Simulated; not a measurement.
# Bands by layer and vacuum level of bilayer HfNCl

Aim: the bands that angle-resolved photoemission would see on bilayer HfNCl, and the vacuum level. Spin–orbit coupling is left out of the bands unless a step names it.

Main program and level: unnamed code; DFT, PBEsol, plane-wave PAW, default files, scalar-relativistic.

## (1) Starting point

The cell holds 12 atoms: 4 Cl, 4 Hf and 4 N. Its edges and angles: a = 3.565 Å, b = 3.565 Å, c = 30.728 Å, α = 90.0°, β = 90.0°, γ = 120.0°. It derives from HfNCl. How the cell was made: sheets cut from a layered crystal; 2 sheets; fields of 0 to 0.4 V/Å follow. Regions: L1, 1 atom (1 Cl); L2, 2 atoms (1 N and 1 Hf); L3, 2 atoms (1 Hf and 1 N); mid, 2 atoms (2 Cl); rest, 5 atoms (2 Hf, 2 N and 1 Cl). Vacuum lies along c.

As a file:

```xyz
12
Lattice="3.5646 0.0000 0.0000 -1.7823 3.0870 0.0000 0.0000 0.0000 30.7284" Properties=species:S:1:pos:R:3
Cl    0.0000    0.0000   23.2284
Hf    0.0000    2.0580   21.4237
N     1.7823    1.0290   20.9798
N     0.0000    2.0580   19.2718
Hf    1.7823    1.0290   18.8278
Cl    0.0000    0.0000   17.0232
Cl    0.0000    2.0580   13.7052
Hf    1.7823    1.0290   11.9005
N     0.0000    0.0000   11.4566
N     1.7823    1.0290    9.7486
Hf    0.0000    0.0000    9.3047
Cl    0.0000    2.0580    7.5000
```

## (2) Relaxing the atoms

Levels and vacuum steps follow bond lengths, so the atoms are relaxed first. A dispersion term is on, which sets the spacing of the sheets.

Input file input.yaml:

```yaml
crystal:
  lattice:
    - [3.564586897, 0.0, 0.0]
    - [-1.782293448, 3.087022806, 0.0]
    - [0.0, 0.0, 30.7283645814]
  atoms:
    - { symbol: Cl, position: [0.0, 0.0, 0.755925833] }
    - { symbol: Hf, position: [0.333333333, 0.666666667, 0.69719546] }
    - { symbol: "N", position: [0.666666667, 0.333333333, 0.682748798] }
    - { symbol: "N", position: [0.333333333, 0.666666667, 0.627165443] }
    - { symbol: Hf, position: [0.666666667, 0.333333333, 0.612718782] }
    - { symbol: Cl, position: [0.0, 0.0, 0.553988409] }
    - { symbol: Cl, position: [0.333333333, 0.666666667, 0.446011591] }
    - { symbol: Hf, position: [0.666666667, 0.333333333, 0.387281218] }
    - { symbol: "N", position: [0.0, 0.0, 0.372834557] }
    - { symbol: "N", position: [0.666666667, 0.333333333, 0.317251202] }
    - { symbol: Hf, position: [0.0, 0.0, 0.30280454] }
    - { symbol: Cl, position: [0.333333333, 0.666666667, 0.244074167] }
kpoints:
  mp_grid: { grid: [6, 6, 1] }
scf:
  occupations: { method: fermi_dirac, width: 0.02 }
  n_extra_bands: 11
hamiltonian:
  xc: pbesol
  pseudopotentials: { kind: paw }
  dispersion: d3bj
output:
  forces: true
  write_potential: true
  volumetric_format: []
relax:
  f_tol: 0.03
  max_steps: 45
```

Run with:

```bash
$ dft run input.yaml --threads 4 --pin off --max-ram 11264MiB --backend cpu --events-out ev --progress --plain --runs-dir out
```

Numbers of over 12 decimals in the logs are rounded to 6 here.

Log:

```text
scf.n_extra_bands = 11 over 76 filled bands (N_el = 152.0): the run solves 87 bands
Engine: dft, aarch64-unknown-linux-gnu
Pseudopotentials: kind: paw
Pseudopotential: Cl, paw, valence charge 7, recommended cutoff 420 eV (normal), Cl.paw
Pseudopotential: Hf, paw, valence charge 26, recommended cutoff 420 eV (normal), Hf.paw
Pseudopotential: N, paw, valence charge 5, recommended cutoff 420 eV (normal), N.paw
Functional definition: PBEsol
  exchange = pbesol_x
  correlation = pbesol_c
Crystal: 12 atoms, lattice volume = 338.134 Å³
Basis set: ecut = 420 eV, 6529 PW (Γ), exchange–correlation on 48×48×432 points (8 copies of the dense FFT grid, shifted against one another)
Bands: 87, of which v1, the nominal top of the filled ones, is band 76 counted from 1 (75 counted from 0)
Symmetry: 12 space group operations
Space group: P-3m1 (ITA 164), of the structure as read, at distance tolerance 7.0e-5 Å
k-points: 7 of 36
Non-local potential: Cl, projectors of the file, l = 0: 2, l = 1: 2, l = 2: 2
Non-local potential: Hf, projectors of the file, l = 0: 3, l = 1: 2, l = 2: 2, l = 3: 3
Non-local potential: N, projectors of the file, l = 0: 2, l = 1: 2, l = 2: 1
PAW form: soft (Blöchl's): semilocal exchange-correlation on the pseudo side does not see the compensation charge
PAW frozen core: Cl, regenerated for the run's functional, and the local potential with it (the file was generated under x = pbe(κ = 0.804, μ = 0.219515), c = pbe(β = 0.066725))
PAW frozen core: Hf, regenerated for the run's functional, and the local potential with it (the file was generated under x = pbe(κ = 0.804, μ = 0.219515), c = pbe(β = 0.066725))
PAW frozen core: N, regenerated for the run's functional, and the local potential with it (the file was generated under x = pbe(κ = 0.804, μ = 0.219515), c = pbe(β = 0.066725))
PAW one-centre angular grid: Cl, 110 points (default); XC on 64 Gauss nodes
PAW one-centre angular grid: Hf, 590 points (default); XC on 64 Gauss nodes
PAW one-centre angular grid: N, 110 points (default); XC on 64 Gauss nodes
Initial density: superposition of atomic densities (neutral atoms: chi_scale 0, normalization atom), corrected by the library's trained network
Initial wavefunctions: pseudopotential atomic-orbital guess
Functional: x = pbesol(κ = 0.804, μ = 0.123457), c = pbesol(β = 0.046)
SCF iter   1: F=—  HF=-68174.895669 eV  |F-HF|=—  |Δ(HF+E_count)|=         —  Δρ=7.26e-3  dr2=3.76e-1  ethr=1.77e-3  ⟨swp⟩=7.4  Hψ=2387  notcnv=0  defer=2
preconditioner: auto → Resta (q_TF=auto, 2.388 Å⁻¹)  ε∞=3.3  [insulator: Δε(μ)=2.072 eV  Ē_g=16.150 eV  σ=0.020 eV  W_gap=1.00  n_scr=100 (ndim 8)  ℏωp=24.2 eV  f_vac=0.442  D(μ)=0.00/eV (n_scr^D=0)  ε∞_Penn≈3.3  vacuum switching on, ρ_ref=1.9e-2 e/Å³]
SCF iter   2: F=—  HF=-68174.824400 eV  |F-HF|=—  |Δ(HF+E_count)|=   7.13e-2  Δρ=1.79e-3  dr2=1.98e-2  ethr=2.47e-4  ⟨swp⟩=2.9  Hψ=1041  notcnv=0  defer=37
SCF iter   3: F=—  HF=-68174.823430 eV  |F-HF|=—  |Δ(HF+E_count)|=   9.70e-4  Δρ=1.05e-3  dr2=4.09e-3  ethr=1.30e-5  ⟨swp⟩=2.0  Hψ=1047  notcnv=0  defer=37
SCF iter   4: F=—  HF=-68174.823243 eV  |F-HF|=—  |Δ(HF+E_count)|=   1.87e-4  Δρ=4.61e-4  dr2=8.46e-4  ethr=2.69e-6  ⟨swp⟩=2.0  Hψ=986  notcnv=0  defer=37
SCF iter   5: F=—  HF=-68174.823321 eV  |F-HF|=—  |Δ(HF+E_count)|=   7.80e-5  Δρ=1.15e-4  dr2=4.20e-5  ethr=5.57e-7  ⟨swp⟩=2.0  Hψ=1007  notcnv=0  defer=37
SCF iter   6: F=-68174.823343 eV  HF=-68174.823342 eV  |F-HF|=1.05e-6  |Δ(HF+E_count)|=   2.08e-5  Δρ=5.05e-5  dr2=9.98e-6  ethr=1.48e-8  ⟨swp⟩=13.1  Hψ=7108  notcnv=0
SCF 1 converged in 6 iterations: F = -68174.823343 eV  dr2 = 9.98e-6
  greatest PAW one-centre occupation: 0.998 electrons in one spin orbital (limit 2), on the Hf atom at site 10 (counted from 0), in its partial waves of l = 3
relax step   1: F+E_penalty+E_count = -68174.82334259 eV  Δ(F+E_penalty+E_count) = +0.000e0 eV  max|allowed force component| = 1.995e-1 eV/Å  Δτ_max = 0.0000 Å  (6 SCF iters, dr2 threshold 2.25e-5 eV, accepted)
Initial density: handed on by an earlier stage of this run
Initial wavefunctions: those handed on with the density
iter 1 solved again at ethr=3.76e-4 eV; its pass at ethr=3.10e-3 eV (dr2=5.71e-1 eV) is discarded
SCF iter   1: F=—  HF=-68175.005702 eV  |F-HF|=—  |Δ(HF+E_count)|=         —  Δρ=1.29e-2  dr2=5.78e-1  ethr=3.76e-4  ⟨swp⟩=1.3  Hψ=2271  notcnv=0  defer=36
preconditioner: auto → Resta (q_TF=auto, 2.388 Å⁻¹)  ε∞=3.2  [insulator: Δε(μ)=2.259 eV  Ē_g=16.231 eV  σ=0.020 eV  W_gap=1.00  n_scr=100 (ndim 8)  ℏωp=24.2 eV  f_vac=0.446  D(μ)=0.00/eV (n_scr^D=0)  ε∞_Penn≈3.2  vacuum switching on, ρ_ref=1.9e-2 e/Å³]
SCF iter   2: F=—  HF=-68174.877195 eV  |F-HF|=—  |Δ(HF+E_count)|=   1.29e-1  Δρ=6.36e-3  dr2=1.07e-1  ethr=3.76e-4  ⟨swp⟩=2.6  Hψ=819  notcnv=0  defer=36
SCF iter   3: F=—  HF=-68174.854559 eV  |F-HF|=—  |Δ(HF+E_count)|=   2.26e-2  Δρ=2.97e-3  dr2=3.47e-2  ethr=7.07e-5  ⟨swp⟩=3.1  Hψ=1124  notcnv=0  defer=39
SCF iter   4: F=—  HF=-68174.849891 eV  |F-HF|=—  |Δ(HF+E_count)|=   4.67e-3  Δρ=7.25e-4  dr2=1.70e-3  ethr=2.28e-5  ⟨swp⟩=2.6  Hψ=1053  notcnv=0  defer=39
SCF iter   5: F=—  HF=-68174.849977 eV  |F-HF|=—  |Δ(HF+E_count)|=   8.52e-5  Δρ=2.86e-4  dr2=2.46e-4  ethr=1.12e-6  ⟨swp⟩=2.7  Hψ=1118  notcnv=0  defer=39
SCF iter   6: F=—  HF=-68174.849936 eV  |F-HF|=—  |Δ(HF+E_count)|=   4.07e-5  Δρ=8.50e-5  dr2=1.51e-5  ethr=1.62e-7  ⟨swp⟩=2.7  Hψ=1106  notcnv=0  defer=39
SCF iter   7: F=-68174.849940 eV  HF=-68174.849940 eV  |F-HF|=1.77e-7  |Δ(HF+E_count)|=   4.12e-6  Δρ=2.40e-5  dr2=1.26e-6  ethr=1.64e-9  ⟨swp⟩=12.4  Hψ=6781  notcnv=0
SCF 2 converged in 7 iterations: F = -68174.849940 eV  dr2 = 1.26e-6
  greatest PAW one-centre occupation: 0.998 electrons in one spin orbital (limit 2), on the Hf atom at site 7 (counted from 0), in its partial waves of l = 3
relax step   2: F+E_penalty+E_count = -68174.84994034 eV  Δ(F+E_penalty+E_count) = -2.660e-2 eV  max|allowed force component| = 2.319e-1 eV/Å  Δτ_max = 0.1921 Å  (7 SCF iters, dr2 threshold 2.49e-6 eV, accepted)
iter 1 solved again at ethr=6.20e-4 eV; its pass at ethr=3.10e-3 eV (dr2=9.43e-1 eV) is discarded
SCF iter   1: F=—  HF=-68175.141502 eV  |F-HF|=—  |Δ(HF+E_count)|=         —  Δρ=1.68e-2  dr2=9.54e-1  ethr=6.20e-4  ⟨swp⟩=1.0  Hψ=2317  notcnv=0  defer=27
preconditioner: auto → Resta (q_TF=auto, 2.388 Å⁻¹)  ε∞=3.2  [insulator: Δε(μ)=2.254 eV  Ē_g=16.212 eV  σ=0.020 eV  W_gap=1.00  n_scr=100 (ndim 8)  ℏωp=24.2 eV  f_vac=0.441  D(μ)=0.00/eV (n_scr^D=0)  ε∞_Penn≈3.2  vacuum switching on, ρ_ref=1.9e-2 e/Å³]
SCF iter   2: F=—  HF=-68174.929166 eV  |F-HF|=—  |Δ(HF+E_count)|=   2.12e-1  Δρ=8.28e-3  dr2=1.83e-1  ethr=6.20e-4  ⟨swp⟩=2.7  Hψ=830  notcnv=0  defer=27
SCF iter   3: F=—  HF=-68174.891587 eV  |F-HF|=—  |Δ(HF+E_count)|=   3.76e-2  Δρ=3.82e-3  dr2=5.92e-2  ethr=1.21e-4  ⟨swp⟩=3.0  Hψ=1151  notcnv=0  defer=39
SCF iter   4: F=—  HF=-68174.883550 eV  |F-HF|=—  |Δ(HF+E_count)|=   8.04e-3  Δρ=9.31e-4  dr2=2.54e-3  ethr=3.90e-5  ⟨swp⟩=2.7  Hψ=1090  notcnv=0  defer=39
SCF iter   5: F=—  HF=-68174.883542 eV  |F-HF|=—  |Δ(HF+E_count)|=   7.20e-6  Δρ=3.50e-4  dr2=3.49e-4  ethr=1.67e-6  ⟨swp⟩=2.7  Hψ=1127  notcnv=0  defer=39
SCF iter   6: F=—  HF=-68174.883492 eV  |F-HF|=—  |Δ(HF+E_count)|=   5.08e-5  Δρ=1.10e-4  dr2=2.65e-5  ethr=2.30e-7  ⟨swp⟩=2.9  Hψ=1194  notcnv=0  defer=39
SCF iter   7: F=-68174.883498 eV  HF=-68174.883498 eV  |F-HF|=2.82e-7  |Δ(HF+E_count)|=   5.99e-6  Δρ=2.82e-5  dr2=2.12e-6  ethr=2.21e-9  ⟨swp⟩=12.4  Hψ=6864  notcnv=0
SCF 3 converged in 7 iterations: F = -68174.883498 eV  dr2 = 2.12e-6
relax step   3: F+E_penalty+E_count = -68174.88349785 eV  Δ(F+E_penalty+E_count) = -3.356e-2 eV  max|allowed force component| = 1.089e-1 eV/Å  Δτ_max = 0.1862 Å  (7 SCF iters, dr2 threshold 3.36e-6 eV, accepted)
[...]
relax step   4: F+E_penalty+E_count = -68174.88503980 eV  Δ(F+E_penalty+E_count) = -1.542e-3 eV  max|allowed force component| = 1.883e-2 eV/Å  Δτ_max = 0.0076 Å  (5 SCF iters, dr2 threshold 2.61e-6 eV, accepted)
iter 1 solved again at ethr=4.61e-10 eV; its pass at ethr=3.10e-3 eV (dr2=7.01e-7 eV) is discarded
SCF iter   1: F=—  HF=-68174.885096 eV  |F-HF|=—  |Δ(HF+E_count)|=         —  Δρ=1.61e-5  dr2=7.01e-7  ethr=4.61e-10  ⟨swp⟩=1.0  Hψ=1484  notcnv=0  defer=39
preconditioner: auto → Resta (q_TF=auto, 2.388 Å⁻¹)  ε∞=3.2  [insulator: Δε(μ)=2.205 eV  Ē_g=16.213 eV  σ=0.020 eV  W_gap=1.00  n_scr=100 (ndim 8)  ℏωp=24.2 eV  f_vac=0.441  D(μ)=0.00/eV (n_scr^D=0)  ε∞_Penn≈3.2  vacuum switching on, ρ_ref=1.9e-2 e/Å³]
SCF iter   2: F=—  HF=-68174.885040 eV  |F-HF|=—  |Δ(HF+E_count)|=   5.65e-5  Δρ=8.66e-6  dr2=2.07e-7  ethr=4.61e-10  ⟨swp⟩=2.0  Hψ=1020  notcnv=0  defer=39
SCF iter   3: F=-68174.885040 eV  HF=-68174.885040 eV  |F-HF|=2.05e-9  |Δ(HF+E_count)|=   7.94e-8  Δρ=4.24e-6  dr2=6.99e-8  ethr=6.58e-11  ⟨swp⟩=10.0  Hψ=4849  notcnv=0
SCF 5 converged in 3 iterations: F = -68174.885040 eV  dr2 = 6.99e-8
relax step   5: F+E_penalty+E_count = -68174.88503995 eV  Δ(F+E_penalty+E_count) = -1.480e-7 eV  max|allowed force component| = 1.882e-2 eV/Å  Δτ_max = 0.0000 Å  (3 SCF iters, accepted)
NSCF: frozen V_eff on 7 k-points
the band table was solved once a step of the walk had ended and its energy, with any forces and stress, was formed, with the checks that follow a solve (3045 applications of the Hamiltonian). They found nothing against the state; the energy, forces and stress were not computed again (output.eigenvalues in the input reference)
WARN: The output density's exchange-correlation potential varies sharply where the density is thin. Do not read a vacuum level from v_tot or v_xc, or from such a field of the output density. On a cell that repeats whose density bears no net charge and no dipole along the vacuum's axis use v_es (v_loc + v_h of the components); under efield.dipole_correction with no amplitude use v_es + v_field, which holds any externa [...]
SCF converged after 3 iterations
Free energy (F): -68174.885040 eV
Harris-Foulkes:  -68174.885040 eV  (|F-HF|=2.05e-9)
Internal energy: -68174.885040 eV  (E = F + TS)
E sigma→0 (E₀):  -68174.885040 eV
Fermi energy:    4.907034 eV
--- Per-component energies (eV) ---
  E_band       = -1580.581713
  E_kinetic    = 2861.741527
  E_local      = -240654.541975  (includes V_loc(G=0)·N_el)
  E_nonlocal   = -4650.802996
  E_hartree    = 118551.816748
  E_xc         = -1855.243759
  E_vxc        = -1856.906901  (∫ρ·V_xc dr)
  E_paw        = -30285.344150  (= ΣΔE_a)
  E_vpaw       = 5616.331123  (= ΣTr[D̂ρ^β])
  E_aug_tail   = 0.000754  (compensation charges beyond the density's cutoff)
  E_ewald      = 87854.759135
  E_disp       = -2.700813  (pairwise vdW)
  E_core_change = 5.430490  (= ΣΔE_core)
  E_smearing   = -0.000000  (= −TS)
  E_closure    = -0.000000  (closes the sum)
  Σ components = -68174.885040   (vs F -68174.885040, Δ=0.00e0)
--- Forces (eV/Å), atoms counted from 1 ---
  atom   1  Cl    -0.00000000     0.00000000    -0.01324252
  atom   2  Hf    -0.00000000    -0.00000000     0.00317983
  atom   3  N      0.00000000     0.00000000    -0.00977887
  atom   4  N     -0.00000000    -0.00000000     0.01881854
  atom   5  Hf     0.00000000     0.00000000    -0.00730511
  atom   6  Cl     0.00000000     0.00000000     0.00957821
  atom   7  Cl    -0.00000000     0.00000000    -0.00957821
  atom   8  Hf    -0.00000000    -0.00000000     0.00730511
  atom   9  N      0.00000000     0.00000000    -0.01881854
  atom  10  N     -0.00000000    -0.00000000     0.00977887
  atom  11  Hf     0.00000000     0.00000000    -0.00317983
  atom  12  Cl     0.00000000     0.00000000     0.01324252
  max |Σ_I F_I| component: 5.55e-17 eV/Å
--- Band table (eV; the first three rows and the last of 7) ---
  k-point 0: bands = [... 72 lower, 2.4624, 2.4624, 3.6115, 3.8186, 7.1459, 7.1459, 7.1463, 7.1463, ... 7 higher]
  k-point 1: bands = [... 72 lower, 2.3692, 2.4392, 3.5578, 3.5806, 7.3135, 7.3523, 7.3648, 7.3861, ... 7 higher]
  k-point 2: bands = [... 72 lower, 2.5692, 2.6016, 3.1515, 3.2500, 7.6777, 7.7364, 7.7482, 7.7656, ... 7 higher]
  k-point 6: bands = [... 72 lower, 2.4154, 2.4154, 3.5996, 3.5996, 6.0232, 6.0232, 7.2917, 7.2917, ... 7 higher]
--- Relaxed structure (5 steps of the walk, 5 accepted, 0 SCFs on fresh bases) ---
  F+E_penalty+E_count = -68174.88503995 eV   max|allowed force component| = 1.882e-2 eV/Å
  atoms:
    - { symbol: Cl, position: [-4.100460729689811e-18, -5.6013335234016044e-18, 0.744795] }
    - { symbol: Hf, position: [0.333333, 0.666667, 0.686839] }
    - { symbol: N, position: [0.666667, 0.333333, 0.672655] }
    - { symbol: N, position: [0.333333, 0.666667, 0.617209] }
    - { symbol: Hf, position: [0.666667, 0.333333, 0.603041] }
    - { symbol: Cl, position: [-3.1376075481868246e-18, -4.286051617488909e-18, 0.545471] }
    - { symbol: Cl, position: [0.333333, 0.666667, 0.454529] }
    - { symbol: Hf, position: [0.666667, 0.333333, 0.396959] }
    - { symbol: N, position: [3.6678436194102575e-18, 5.01036756070859e-18, 0.382791] }
    - { symbol: N, position: [0.666667, 0.333333, 0.327345] }
    - { symbol: Hf, position: [3.8148992527800155e-18, 5.211249291640672e-18, 0.313161] }
    - { symbol: Cl, position: [0.333333, 0.666667, 0.255205] }
```

Elapsed: 14 s, on 4 threads of Arm Neoverse V2, shared host; peak memory 1 GiB; 52 s of CPU time.

Step by step:

```
step  energy less that of the first step (eV)  largest force component (eV/Å)
   1                                   0.0000                          0.1995
   2                                  -0.0266                          0.2319
   3                                  -0.0602                          0.1089
   4                                  -0.0617                          0.0188
   5                                  -0.0617                          0.0188
```

Forces are held to the 12 operations that the run works with; a distortion that breaks them can't arise in this run.

The atoms that moved most (Å):

```
atom     dx     dy      dz  length
Cl12  0.000  0.000   0.342   0.342
 Cl1  0.000  0.000  -0.342   0.342
Hf11  0.000  0.000   0.318   0.318
 Hf2  0.000  0.000  -0.318   0.318
  N3  0.000  0.000  -0.310   0.310
 N10  0.000  0.000   0.310   0.310
  N4  0.000  0.000  -0.306   0.306
  N9  0.000  0.000   0.306   0.306
```

A gap read on the k-mesh alone can miss the band edges.

This step gave:

```
free energy                                                         : -68174.8850 eV
Fermi energy                                                        : 4.907 eV
symmetry operations                                                 : 12
gap on the k-mesh                                                   : 2.205 eV
ionisation potential, upper face                                    : 6.56 eV
upper vacuum level less the lowest empty level (Kohn–Sham affinity) : 4.356 eV
ionisation potential, lower face                                    : 6.56 eV
```

The relaxation ends 5.1 meV an atom lower, with a largest force component of 0.019 eV/Å.

(Continued in part 2 of 4.)

[Logs are printed without paths, hosts, clocks, repeated set-up lines and the standing remarks that a program may print on its own settings, such as how far it seeks lower states.]

[Hosts, paths, dates, database ids (printed as entryN), source tags and the programs' standing remarks are cut or masked in the printed files.]

[Maps of the electrostatic potential energy from the program leave out the sawtooth potential of an applied field or a dipole correction, so their vacuum need not be flat; work functions include it.]
